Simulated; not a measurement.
## LiF (Griceite, Fm-3m): optical mode 2 T1u, singlet against strain, fitted and tested on a withheld row

System: LiF (Griceite, Fm-3m), 1 Li and 1 F in the cell. From the study “LiF (Griceite, Fm-3m) under biaxial strain in the (001) plane”.

Method: DFT PBE, scalar-relativistic, plane waves, PAW; PAW set soft_1. Settings shared by all rows: cutoff 420 eV. These are harmonic frequencies at zero temperature: anharmonic shifts, linewidths and thermal expansion are left out. Only the zone centre was solved, so an instability at another wavevector cannot show here.

Without the LO-TO term; optical modes are counted from below at rest and tracked from member to member by their patterns, and modes that stay within 0.3 cm⁻¹ of each other stand once; labels, where given, are those at rest; the edges not held and the atoms are relaxed in each cell.

Results; the value marked ? is withheld:

```tsv
strain (%)	optical mode 2 T1u, singlet (cm⁻¹)
-4	121.1
-3	167.8
-2	205.0
-1	?
0	265.8
1	291.7
2	316.1
3	338.8
4	360.0
```

Choose a law, fit it, and give the withheld optical mode 2 T1u, singlet (strain = -1 %).

**Law.** A mode that keeps its pattern shifts smoothly with strain, linearly at first; a cubic holds the slope and its change. In symbols, ω = c0 + c1 x + c2 x² + c3 x³, x in %, with optical mode 2 T1u, singlet in cm⁻¹.

**Fit.** Least squares on 8 rows gives c0 = 266.655, c1 = 26.891, c2 = -1.5936 and c3 = 0.18508.

```tsv
strain (%)	computed	fit	computed − fit
-4	121.1	121.75	-0.65
-3	167.8	166.64	1.16
-2	205.0	205.02	-0.02
0	265.8	266.65	-0.85
1	291.7	292.14	-0.44
2	316.1	315.54	0.56
3	338.8	337.98	0.82
4	360.0	360.57	-0.57
```

At zero strain the mode shifts by 26.9 cm⁻¹, or 10.1 %, for each percent of strain.

**Prediction.** At strain = -1 % the law predicts 237.99 cm⁻¹. The computed value is 237.1 cm⁻¹, 0.89 below the prediction (0.4 % of it). The row lies between fitted rows, so this is an interpolation. The miss is 1.3 times the rms residual of the fit, 0.71.

Wall times in the study that this comes from, which may hold more runs than are used here (PBE, LiF, 2 atoms, cutoff 420 eV), all on 4 threads of Arm Neoverse N1, shared host:

| run | k-mesh | runs | wall time |
| --- | --- | --- | --- |
| cell relaxation | 10×10×10 | 1 | 2.4 s |
| cell relaxation | 12×12×12 | 9 | 2 to 6.4 s each |
| DFPT phonons | 12×12×12 | 9 | 4.7 to 19 s each |

[Logs are printed without paths, hosts, clocks, repeated set-up lines and the standing remarks that a program may print on its own settings, such as how far it seeks lower states.]

[Hosts, paths, dates, database ids (printed as entryN), source tags and the programs' standing remarks are cut or masked in the printed files.]
